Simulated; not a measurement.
# A convergence test on SnPS3 (Pc): k mesh of the density

How far can the k mesh of the density be lowered for the gap of SnPS3 (Pc)?

Calculated with an electronic-structure code; DFT, LDA, plane waves, PAW.

This is a report of a sequence of runs, with most program output left out.

### Step 1. The starting structure

Symmetry: Pc, No. 7, monoclinic system. The conventional cell has a = 6.513 Å, b = 7.488 Å, c = 11.310 Å, α = 90.00°, β = 124.00°, γ = 90.00°. Nearest to Sn lie 6 S at 2.88 to 3.17 Å. Nearest to Sn lie 5 S at 2.80 to 3.05 Å. Nearest to P lie 3 S at 2.01 to 2.03 Å and 1 P at 2.20 Å. Nearest to P lie 3 S at 2.02 to 2.04 Å and 1 P at 2.20 Å. Nearest to S lie 1 P at 2.02 Å and 2 Sn at 2.83 to 3.08 Å. S has 1 P at 2.02 Å and 2 Sn at 2.88 to 3.17 Å nearest. Farther neighbours and most contacts between anions are not listed.

The cell and positions come from the Crystallography Open Database and are kept as given unless a step says otherwise. The default PAW set here is soft_2. Its files were made with PBE.

### Step 2. k mesh of the density: 2×2×2

Contents of input.yaml:

```yaml
crystal:
  lattice:
    - [6.513, 0.0, 0.0]
    - [0.0, 7.488, 0.0]
    - [-6.3247841141, 0.0, 9.3761110691]
  atoms:
    - { symbol: Sn, position: [0.8046, 0.3856, 0.527] }
    - { symbol: Sn, position: [0.8046, 0.6144, 0.027] }
    - { symbol: Sn, position: [0.2409, 0.1245, 0.0279] }
    - { symbol: Sn, position: [0.2409, 0.8755, 0.5279] }
    - { symbol: P, position: [0.8728, 0.8608, 0.6836] }
    - { symbol: P, position: [0.8728, 0.1392, 0.1836] }
    - { symbol: P, position: [0.1266, 0.6447, 0.8174] }
    - { symbol: P, position: [0.1266, 0.3553, 0.3174] }
    - { symbol: S, position: [0.1021, 0.0517, 0.6942] }
    - { symbol: S, position: [0.1021, 0.9483, 0.1942] }
    - { symbol: S, position: [0.9025, 0.448, 0.805] }
    - { symbol: S, position: [0.9025, 0.552, 0.305] }
    - { symbol: S, position: [0.7038, 0.9462, 0.7788] }
    - { symbol: S, position: [0.7038, 0.0538, 0.2788] }
    - { symbol: S, position: [0.3652, 0.7437, 0.0149] }
    - { symbol: S, position: [0.3652, 0.2563, 0.5149] }
    - { symbol: S, position: [0.6407, 0.7511, 0.4898] }
    - { symbol: S, position: [0.6407, 0.2489, 0.9898] }
    - { symbol: S, position: [0.2859, 0.5633, 0.7147] }
    - { symbol: S, position: [0.2859, 0.4367, 0.2147] }
kpoints:
  mp_grid: { grid: [2, 2, 2] }
  band_path:
    path:
      - [0.0, 0.0, 0.0]
      - [0.0, 0.5, 0.0]
      - [0.0, 0.5, 0.5]
      - [0.0, 0.0, 0.5]
      - [-0.5, 0.0, 0.5]
      - [-0.5, 0.5, 0.5]
      - [-0.5, 0.5, 0.0]
      - [-0.5, 0.0, 0.0]
      - [0.0, 0.3, 0.0]
      - [-0.5, 0.3, 0.0]
    npoints: 1
hamiltonian:
  xc: lda
scf:
  occupations: { method: fixed }
  n_extra_bands: 10
output:
  eigenvalues: true
```

Command:

```sh
$ dft run input.yaml --threads 3 --pin off --max-ram 92160MiB --backend cuda --events-out ev --progress --plain --runs-dir out --devices 1 --max-vram 13GiB
```

Run time: 9.3 s. Hardware: 1 × NVIDIA H100 80GB HBM3 (shared by 6 runs) with 3 threads of AMD EPYC 7R13 (Zen 3), shared host; peak memory 1 GiB.

This step gave:

| Property | Result |
| --- | --- |
| gap | 1.680 eV |
| valence top at | k = (0.000, 0.300, 0.000) |
| conduction bottom at | k = (-0.500, 0.300, 0.000) |
| least direct gap | 1.919 eV |

The gap is indirect, with the least direct gap 0.24 eV higher.

### Step 3. k mesh of the density: 4×4×4 (the default)

input.yaml, as its differences from that of step 2:

```diff
@@ -27,3 +27,3 @@
 kpoints:
-  mp_grid: { grid: [2, 2, 2] }
+  mp_grid: { grid: [4, 4, 4] }
   band_path:
@@ -34,9 +34,10 @@
       - [0.0, 0.0, 0.5]
+      - [0.0, 0.0, 0.0]
       - [-0.5, 0.0, 0.5]
       - [-0.5, 0.5, 0.5]
+      - [0.0, 0.5, 0.0]
       - [-0.5, 0.5, 0.0]
       - [-0.5, 0.0, 0.0]
-      - [0.0, 0.3, 0.0]
-      - [-0.5, 0.3, 0.0]
-    npoints: 1
+      - [0.0, 0.0, 0.0]
+    npoints: 10
 hamiltonian:
@@ -44,3 +45,3 @@
 scf:
-  occupations: { method: fixed }
+  occupations: { method: fermi_dirac, width: 0.02 }
   n_extra_bands: 10
@@ -48 +49,5 @@
   eigenvalues: true
+  write_density: true
+  write_potential: true
+  elf: true
+  volumetric_format: npy
```

It took 19 s on 1 × NVIDIA H100 80GB HBM3 (shared by 6 runs) with 3 threads; peak memory 1.5 GiB; 30 s of CPU time.

Numbers from this step:

```yaml
gap: 1.681 eV
valence_top_at: k = (0.000, 0.300, 0.000)
conduction_bottom_at: k = (-0.500, 0.300, 0.000)
least_direct_gap: 1.921 eV
```

The gap is 1.681 eV, +0.001 eV from the run before at this level.

### Step 4. k mesh of the density: 6×6×4

input.yaml, as its differences from that of step 3:

```diff
@@ -27,3 +27,3 @@
 kpoints:
-  mp_grid: { grid: [4, 4, 4] }
+  mp_grid: { grid: [6, 6, 4] }
   band_path:
@@ -34,10 +34,9 @@
       - [0.0, 0.0, 0.5]
-      - [0.0, 0.0, 0.0]
       - [-0.5, 0.0, 0.5]
       - [-0.5, 0.5, 0.5]
-      - [0.0, 0.5, 0.0]
       - [-0.5, 0.5, 0.0]
       - [-0.5, 0.0, 0.0]
-      - [0.0, 0.0, 0.0]
-    npoints: 10
+      - [0.0, 0.3, 0.0]
+      - [-0.5, 0.3, 0.0]
+    npoints: 1
 hamiltonian:
@@ -45,3 +44,3 @@
 scf:
-  occupations: { method: fermi_dirac, width: 0.02 }
+  occupations: { method: fixed }
   n_extra_bands: 10
@@ -49,5 +48 @@
   eigenvalues: true
-  write_density: true
-  write_potential: true
-  elf: true
-  volumetric_format: npy
```

Elapsed: 15 s, on 1 × NVIDIA H100 80GB HBM3 (shared by 6 runs) with 3 threads; peak memory 1.1 GiB; 32 s of CPU time.

Numbers from this step:

| Item | Value |
| --- | --- |
| gap | 1.679 eV |
| valence top at | k = (0.000, 0.333, 0.000) |
| conduction bottom at | k = (-0.500, 0.300, 0.000) |
| least direct gap | 1.921 eV |

The gap is 1.679 eV, −0.001 eV from the run before at this level.

### Step 5. The series

Differences are against the last row; a negative gap means that bands overlap, and a run with a band path holds that path's time. Times are wall times on 1 × NVIDIA H100 80GB HBM3 (shared by 6 runs) with 3 threads of AMD EPYC 7R13 (Zen 3), shared host, good to a factor of about two.

| k mesh of the density | gap (eV) | direct gap (eV) | gap error (eV) | energy error (meV/atom) | irreducible k | time |
| --- | --- | --- | --- | --- | --- | --- |
| 2×2×2 | 1.680 | 1.919 | +0.0003 | +2.9 | 8 | 9.3 s |
| 4×4×4 | 1.681 | 1.921 | +0.001 | +0.0 | 30 | 19 s |
| 6×6×4 | 1.679 | 1.921 | +0.000 | +0.0 | 56 | 15 s |

### Step 6. What came out

```json
{
  "2×2×2": "1.680 eV",
  "4×4×4": "1.681 eV",
  "6×6×4": "1.679 eV"
}
```

In words: The gap holds to 0.02 eV from 2×2×2 on, the cheapest setting tried. At 2×2×2 the gap is off by +0.0003 eV and the energy by +3 meV/atom. The gap is read over the mesh and added points near the edges, so meshes differ mainly through the density and, for a hybrid, the exchange operator.

[Paths, hosts, dates, memory and timing lines, banners, echoed tables and standing remarks are left out of the program output.]

[Logs are printed without paths, hosts, clocks, repeated set-up lines and the standing remarks that a program may print on its own settings, such as how far it seeks lower states.]

[Runs of the session that timed out or met a known fault of the program may be left out.]

[Cells called generated may have been cut or substituted from an entry of the Crystallography Open Database or the Materials Project.]

[Hosts, paths, dates, database ids (printed as entryN), source tags and the programs' standing remarks are cut or masked in the printed files.]
